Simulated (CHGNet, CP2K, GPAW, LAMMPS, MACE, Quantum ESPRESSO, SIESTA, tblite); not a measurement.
# Glassy 67P2O5-33MgO (mol %) (80 atoms) in other programs, against a plane-wave reference

Aim: run glassy 67P2O5-33MgO (mol %) (80 atoms) in several programs and set results side by side. A plane-wave run serves as the reference.

Method: Kohn-Sham DFT, PBE, SSSP efficiency 1.3.0 pseudopotentials, plane waves, in Quantum ESPRESSO 7.5.

## (1) The starting structure

The cell holds 80 atoms: 20 P, 5 Mg and 55 O. Cell: a = 10.514 Å, b = 10.514 Å, c = 10.514 Å, α = 90.0°, β = 90.0°, γ = 90.0°. 80 atoms (20 P, 5 Mg, 55 O) placed at random at 2.32 g/cm³, melted at 4000 K for 10 ps at fixed volume with the Morse and Coulomb pair potential with partial charges (Pedone, Malavasi, Menziani, Cormack and Segre, J. Phys. Chem. B 110, 11780 (2006)). Quenched from 4000 K to 300 K at 25 K/ps and fixed volume, held 5 ps.

## (2) The reference run

Contents of pw.in:

```
&control
  calculation = 'scf'
  pseudo_dir = './pseudo'
  outdir = './tmp'
  disk_io = 'none'
  tprnfor = .true.
  tstress = .true.
/
&system
  ibrav = 0
  nat = 80
  ntyp = 3
  ecutwfc = 60
  ecutrho = 480
  nosym = .true.
  occupations = 'smearing'
  smearing = 'fd'
  degauss = 0.003675
/
&electrons
  conv_thr = 4.0e-07
  electron_maxstep = 100
  mixing_beta = 0.4
  mixing_mode = 'plain'
  diagonalization = 'david'
/
ATOMIC_SPECIES
P 30.974 P.upf
Mg 24.305 Mg.upf
O 15.999 O.upf
CELL_PARAMETERS angstrom
10.51380 0.00000 0.00000
0.00000 10.51380 0.00000
0.00000 0.00000 10.51380
ATOMIC_POSITIONS crystal
P 0.07919 0.07535 0.56718
P 0.57606 0.45722 0.08684
P 0.52913 0.34933 0.58552
P 0.04384 0.54973 0.69074
P 0.64198 0.29196 0.85402
P 0.52132 0.99295 0.22851
P 0.39870 0.68560 0.05716
P 0.19398 0.36574 0.27574
P 0.92547 0.37613 0.89145
P 0.20089 0.98943 0.81809
P 0.99037 0.85404 0.98102
P 0.59078 0.08698 0.49529
[... 64 atom lines left out ...]
O 0.03547 0.45652 0.57126
O 0.60003 0.86822 0.22528
O 0.87668 0.18071 0.09513
O 0.91938 0.49392 0.25760
K_POINTS gamma
```

Command:

```bash
$ OMP_NUM_THREADS=1 mpirun -np 2 pw.x -in pw.in > output.txt
```

The program printed:

```text
Program PWSCF
     gamma-point specific algorithms are used
     Parallelization info
     sticks:   dense  smooth     PW     G-vecs:    dense   smooth      PW
     Min        7534    3760    941               696074   246024   30721
     Max        7535    3761    944               696077   246033   30724
     Sum       15069    7521   1885              1392151   492057   61445
     bravais-lattice index     =            0
     lattice parameter (alat)  =      19.8682  a.u.
     unit-cell volume          =    7842.8830 (a.u.)^3
     number of atoms/cell      =           80
     number of atomic types    =            3
     number of electrons       =       440.00
     number of Kohn-Sham states=          264
     kinetic-energy cutoff     =      60.0000  Ry
[... lines left out ...]
     scf convergence threshold =      4.0E-07
[... lines left out ...]
     number of k points=     1  Fermi-Dirac smearing, width (Ry)=  0.0037
[... lines left out ...]
     total energy              =   -2738.98709820 Ry
[... lines left out ...]
     total energy              =   -2744.07106594 Ry
[... lines left out ...]
     total energy              =   -2744.22077473 Ry
[... lines left out ...]
     c_bands:  1 eigenvalues not converged
[... lines left out ...]
     total energy              =   -2744.24702973 Ry
[... lines left out ...]
     total energy              =   -2744.24702909 Ry
[... lines left out ...]
   -20.3751 -20.2001 -20.1056 -20.0257 -19.7781 -19.6107 -19.5549 -19.4695
   -19.4240 -19.2432 -18.9570 -18.8457 -18.7875 -18.6853 -18.5337 -18.3818
[...]
9.5250   9.6160   9.6961   9.7296   9.7683   9.8255   9.8547   9.9165
     9.9466  10.0252  10.1133  10.1414  10.1957  10.2845  10.3678  10.4226
     the Fermi energy is     4.9398 ev
!    total energy              =   -2744.24703092 Ry
     estimated scf accuracy    <       0.00000033 Ry
     smearing contrib. (-TS)   =      -0.00000180 Ry
     internal energy E=F+TS    =   -2744.24702912 Ry
     The total energy is F=E-TS. E is the sum of the following terms:
     one-electron contribution =   -1448.10904676 Ry
     hartree contribution      =     934.63278912 Ry
     xc contribution           =    -514.06618262 Ry
     ewald contribution        =   -1037.73677310 Ry
     one-center paw contrib.   =    -678.96781576 Ry
     convergence has been achieved in  11 iterations
     negative rho (up, down):  3.334E-05 0.000E+00
     Forces acting on atoms (cartesian axes, Ry/au):
     atom    1 type  1   force =    -0.07964189    0.01276542   -0.09167999
     atom    2 type  1   force =    -0.06402895   -0.03294679    0.10578664
     atom    3 type  1   force =    -0.22634684    0.10180720    0.06519541
[...]
atom   79 type  3   force =    -0.01087780   -0.00157891   -0.06512306
     atom   80 type  3   force =    -0.01883198   -0.02208609   -0.05032761
     Total force =     0.891000     Total SCF correction =     0.000831
     Computing stress (Cartesian axis) and pressure
     negative rho (up, down):  3.334E-05 0.000E+00
          total   stress  (Ry/bohr**3)                   (kbar)     P=       22.66
   0.00020020   0.00000526   0.00001153           29.45        0.77        1.70
   0.00000526   0.00007569  -0.00005350            0.77       11.13       -7.87
   0.00001153  -0.00005350   0.00018627            1.70       -7.87       27.40
     Message from routine punch:
     Nothing written, as per user request (disk_io='none')
```

Wall time 4.8 min (2 MPI ranks of Arm Neoverse V1, shared host); peak memory 3.5 GiB.

Banners, paths, timers and routine set-up lines are dropped from the logs unmarked, and long logs keep their key lines alone; longer cuts are marked.

Numbers from this run:

| Item | Value |
| --- | --- |
| r.m.s. force component | 1.479 eV/Å |
| longest force | 6.598 eV/Å |
| pressure | 2.266 GPa |
| gap (highest filled to lowest empty level) | 1.154 eV |

## (3) Local order

Density 2.32 g/cm³, 14.53 Å³ an atom.

g(r), total and by pair (bins of 0.2 Å):

```csv
r (Å),total,O-O,O-P,O-Mg,P-P,P-Mg,Mg-Mg
1.40,1.33,0.00,3.88,0.00,0.00,0.00,0.00
1.60,3.56,0.00,10.37,0.00,0.00,0.00,0.00
1.80,0.04,0.00,0.00,0.48,0.00,0.00,0.00
2.00,0.43,0.00,0.00,5.03,0.00,0.00,0.00
2.20,0.22,0.00,0.00,2.52,0.00,0.00,0.00
2.40,1.44,3.04,0.00,0.00,0.00,0.00,0.00
2.60,1.31,2.77,0.00,0.00,0.00,0.00,0.00
2.80,0.17,0.31,0.00,0.21,0.00,0.00,0.00
3.00,0.79,0.91,0.18,0.36,3.69,0.98,0.00
3.20,0.77,0.87,0.32,0.33,2.36,1.77,3.79
3.40,0.77,0.66,0.75,0.73,0.00,4.46,0.00
3.60,1.02,0.97,1.29,0.91,0.00,1.41,0.00
3.80,1.29,0.91,2.04,1.75,0.00,0.32,0.00
4.00,1.15,0.60,2.02,1.17,0.58,0.86,2.29
4.20,0.88,0.61,1.20,1.06,0.91,1.02,0.00
4.40,1.02,0.88,0.96,1.73,1.42,0.94,1.89
4.60,1.25,1.34,1.03,1.84,1.20,0.87,0.00
4.80,1.15,1.53,0.68,0.96,1.32,0.79,1.59
5.00,1.07,1.37,0.55,1.06,1.57,1.30,1.50
5.20,0.88,0.99,0.70,0.56,1.21,1.54,1.33
```

Bonds by pair of elements; cutoffs follow the first minimum of g(r), held within bounds set by covalent radii, and pairs that aren't listed don't count as bonded (cutoffs were set anew for this text, so counts can differ from the run's own analysis):

```csv
pair A-B,cutoff (Å),bonds,mean length (Å),spread (Å),shortest (Å),B about A,A about B
O-P,2.02,80,1.54,0.044,1.45,1.46,4
O-Mg,2.58,20,2.05,0.095,1.87,0.364,4
```

How many atoms have how many bonded neighbours:

```csv
element,mean,1,2,3,4
Mg,4,0,0,0,5
O,1.82,11,43,1,0
P,4,0,0,0,20
```

Oxygen atoms by the number of network formers (Si, P, Ge, B, Al, As, Ga) bound to them:

```csv
network formers bound to O,O atoms,per cent
0,0,0
1,30,54.5
2,25,45.5
```

Network units: each former by its oxygen neighbours and how many of them bridge to another former:

```csv
former,O neighbours,bridging O,atoms
P,4,1,2
P,4,2,6
P,4,3,12
```

Rings of the network by King's shortest-path rule, up to 12 atoms, one path for each pair of neighbours; H, halogens, alkali and alkaline-earth atoms are left out, and the last column divides by all other atoms, bonded or not:

```csv
ring size (atoms),rings,per network atom
8,1,0.013
10,1,0.013
```

## (4) The other programs

The programs:
- CHGNet: machine-learned potential, published weights.
- CP2K 2026.2: Gaussian basis with GTH pseudopotentials and a plane-wave density; labels give functional, basis (MOLOPT sets; SR short-range, UZH the newer set with its own potentials), grid cutoff/relative cutoff and solver (OT: orbital transformation; TRS4, TC2, SIGN: linear-scaling purification with its sparsity filter), or its built-in tight binding.
- GPAW 26.7.0: PAW with atomic orbitals (LCAO), plane waves or a real-space grid of spacing h.
- MACE: machine-learned potential, published weights.
- Quantum ESPRESSO 7.5: plane waves; labels (QE) give functional, pseudopotential set and cutoffs of waves/density.
- SIESTA 5.4.2: numerical atomic orbitals, whose automatically made sets are far from complete, with PseudoDojo norm-conserving potentials that we converted to its format (checked against plane waves on the same files for H, C, O, Si, Ge and Ca alone); labels give functional, basis size, energy shift and mesh cutoff.
- tblite 0.8.0: extended tight binding, driven from Python.

All use the same cell and atoms; the electronic-structure runs use the same k-mesh, and an electronic temperature of 580 K (0.05 eV) where levels are smeared.

Differences are against the plane-wave reference, forces as r.m.s. over components; share is that over the reference's r.m.s. force, slope the least-squares factor from reference forces to these. Total energies of different programs have different zeros and aren't compared.

```csv
run,"Δ force, r.m.s. (meV/Å)",share (%),slope,Δ pressure (GPa),Δ gap (eV),cores,CPU time,memory (GiB)
reference,-,-,-,-,-,2,9.6 min,3.5
CHGNet 0.3.0 potential,386,26.1,0.905,-0.771,-,1,-,-
"CP2K PBE, DZVP-MOLOPT-SR, 1200/50 Ry, TC2 filter 1e-04, SCF 1e-05 (coarse)",411,27.8,1.138,1.30,-,1,-,-
"CP2K PBE, DZVP-MOLOPT-SR, 1200/50 Ry, TC2 filter 1e-05, SCF 1e-06",272,18.4,1.085,0.889,-,1,-,-
"CP2K PBE, DZVP-MOLOPT-SR, 1200/50 Ry, diagonalisation",237,16.0,1.067,0.767,-0.547,1,-,-
"CP2K PBE, DZVP-MOLOPT-SR, 420/50 Ry, OT DIIS (coarse)",454,30.7,1.070,0.695,-0.571,2,-,-
"GPAW PBE, LCAO dzp, h 0.18 Å",492,33.3,1.102,-,-0.422,1,-,-
"GPAW PBE, LCAO dzp, h 0.28 Å (coarse)",2135,144,1.050,-,-0.370,1,-,-
"GPAW PBE, LCAO sz(dzp), h 0.18 Å (coarse)",3207,217,1.051,-,-0.948,1,-,-
MACE MP-0b2 small potential,347,23.5,0.865,-1.27,-,1,-,-
MACE MPA-0 medium potential,249,16.8,0.921,-0.970,-,1,-,-
"QE PBE, sssp-1.3.0-efficiency, 30/240 Ry (coarse)",53.1,3.59,0.994,-33.7,-0.0666,2,4.1 min,1.2
"SIESTA PBE, DZP, shift 0.01 Ry, mesh 500 Ry",285,19.3,1.104,1.63,-0.507,2,-,-
"SIESTA RPBE, PBE potentials, DZP, shift 0.01 Ry, mesh 500 Ry",286,19.4,1.111,3.28,-0.483,2,-,-
tblite GFN1-xTB,492,33.3,0.993,0.393,-,1,-,-
```

Rows marked coarse were listed beforehand as settings not expected to be converged; some can still land near the reference.

CPU time is summed over cores on a shared host, where runs went side by side, so it is rough. Memory under MPI is the largest rank's times the ranks.

Runs without a result: CP2K PBE, DZVP-MOLOPT-SR, 1200/50 Ry, TC2 filter 1e-03, SCF 1e-04 (ended with an error: KS energy is an abnormal value (NaN/Inf), the SCF not settling).

Mean charges by element (e), by run and scheme:

```csv
run,scheme,P,Mg,O
"CP2K PBE, DZVP-MOLOPT-SR, 1200/50 Ry, TC2 filter 1e-05, SCF 1e-06",Mulliken,+0.73,+1.35,-0.39
"CP2K PBE, DZVP-MOLOPT-SR, 1200/50 Ry, diagonalisation",Mulliken,+0.73,+1.35,-0.39
"CP2K PBE, DZVP-MOLOPT-SR, 1200/50 Ry, diagonalisation",Hirshfeld,+0.54,+0.62,-0.25
"SIESTA PBE, DZP, shift 0.01 Ry, mesh 500 Ry",Hirshfeld,+0.44,+0.56,-0.21
"SIESTA RPBE, PBE potentials, DZP, shift 0.01 Ry, mesh 500 Ry",Hirshfeld,+0.44,+0.56,-0.21
tblite GFN1-xTB,Mulliken,+0.56,+0.85,-0.28
```

Within one program, basis, potentials and functional, energies share a zero. Each run against its twin at the usual cutoff or grid and solver:

```csv
run,twin,Δ energy (meV/atom),"Δ force, r.m.s. (meV/Å)",CPU time over the twin's
"CP2K PBE, DZVP-MOLOPT-SR, 1200/50 Ry, TC2 filter 1e-04, SCF 1e-05","DZVP-MOLOPT-SR, 1200/50 Ry, diagonalisation",1.75,229,-
"CP2K PBE, DZVP-MOLOPT-SR, 1200/50 Ry, TC2 filter 1e-05, SCF 1e-06","DZVP-MOLOPT-SR, 1200/50 Ry, diagonalisation",0.140,65.0,-
"CP2K PBE, DZVP-MOLOPT-SR, 420/50 Ry, OT DIIS","DZVP-MOLOPT-SR, 1200/50 Ry, diagonalisation",-9.78,417,-
"GPAW PBE, LCAO dzp, h 0.28 Å","LCAO dzp, h 0.18 Å",927,2125,-
"QE PBE, sssp-1.3.0-efficiency, 30/240 Ry","sssp-1.3.0-efficiency, 60/480 Ry",593,53.1,0.42
```

## (5) Summary of results

| Property | Result |
| --- | --- |
| reference r.m.s. force component | 1.48 eV/Å |
| nearest in forces | QE PBE, sssp-1.3.0-efficiency, 30/240 Ry (coarse), 3.6 % |
| farthest in forces | GPAW PBE, LCAO sz(dzp), h 0.18 Å (coarse), 217 % |

What this shows: The PBE runs in local orbitals, coarse settings apart, differ by 16 % (CP2K PBE, DZVP-MOLOPT-SR, 1200/50 Ry, diagonalisation) to 33 % (GPAW PBE, LCAO dzp, h 0.18 Å); basis, grid and potentials can all enter. Tight binding differs by 33 % (tblite GFN1-xTB); it is another model, with fitted parameters of its own, and the xTB methods hold dispersion. Machine-learned potentials differ by 17 % (MACE MPA-0 medium potential) to 26 % (CHGNet 0.3.0 potential); they were trained on other programs' data. Rows with another functional or a dispersion term differ by 19 % (SIESTA RPBE, PBE potentials, DZP, shift 0.01 Ry, mesh 500 Ry), which mixes the change of model with differences of basis and potentials, some of them made for another functional. Runs with settings chosen to be coarse differ by 3.6 % (QE PBE, sssp-1.3.0-efficiency, 30/240 Ry) to 217 % (GPAW PBE, LCAO sz(dzp), h 0.18 Å), their programs' other errors included. QE PBE, sssp-1.3.0-efficiency, 30/240 Ry comes nearest, at 3.6 % in 4.1 min against 9.6 min; its pressure misses by -33.7 GPa. CP2K PBE, DZVP-MOLOPT-SR, 1200/50 Ry, TC2 filter 1e-04, SCF 1e-05 stiffens the forces by a factor of 1.14 while following their directions (correlation 0.978); the slopes of the 4 CP2K runs lie between 1.07 and 1.14. At the same functional, gaps differ from the reference's 1.15 eV by between -0.95 and -0.07 eV. In pressure, QE PBE, sssp-1.3.0-efficiency, 30/240 Ry misses by -33.7 GPa, at the same functional; a cutoff this low leaves a large Pulay stress. Charges hang on model, scheme and program or settings: among these rows the mean for Mg runs from +0.56 to +1.35 e. With TC2, tightening the sparsity filter from 1e-04 to 1e-05, and the SCF threshold with it, takes the force difference from the cubic solver from 229 to 65 meV/Å. In the reference: filled and empty levels are parted by 1.15 eV (on the run's k-points); a semilocal functional tends to put such gaps too low. In a disordered cell it changes from sample to sample, and tail or defect levels can set it. In the reference: first main peaks of g(r), for some of the pairs, lie near 2.5 Å (O-O), 1.5 Å (O-P), 2.0 Å (O-Mg), 3.1 Å (P-P) and 3.4 Å (P-Mg). Periodic xTB results under one method name differ between programs and library versions. The potentials hold different valence shells: 440 electrons in the reference, 480 in GPAW, 480 in SIESTA and 480 in CP2K with DZVP-MOLOPT-SR; this bears on differences. The reference's pressure holds the uncorrected Pulay stress of its 60 Ry basis, so small pressure differences, and their order, may be the reference's own error. In our tests on small cells the SSSP efficiency potentials stood apart from two norm-conserving sets, for C–F bonds most and for P–O bonds less, so differences between them and other runs here needn't be the other run's error. Machine-learned potentials mimic data converged in k, so the reference's own k-point error enters their differences. The quench rate of 25 K/ps is many orders above laboratory rates, so the cell is likely richer in defects and strain than a real sample. The network of bonds at the start is that of the classical potential that made the cell, and needn't be the one that DFT or experiment would give. The electronic-structure runs sample only Γ, in a cell whose shortest periodic width is 11 Å.

[Also dropped from logs without a mark: logging warnings of Python, and SIESTA's first energy breakdown and zero terms.]

[Logs are printed without paths, hosts, clocks, repeated set-up lines and the standing remarks that a program may print on its own settings, such as how far it seeks lower states.]

[Hosts, paths, dates, database ids (printed as entryN), source tags and the programs' standing remarks are cut or masked in the printed files.]
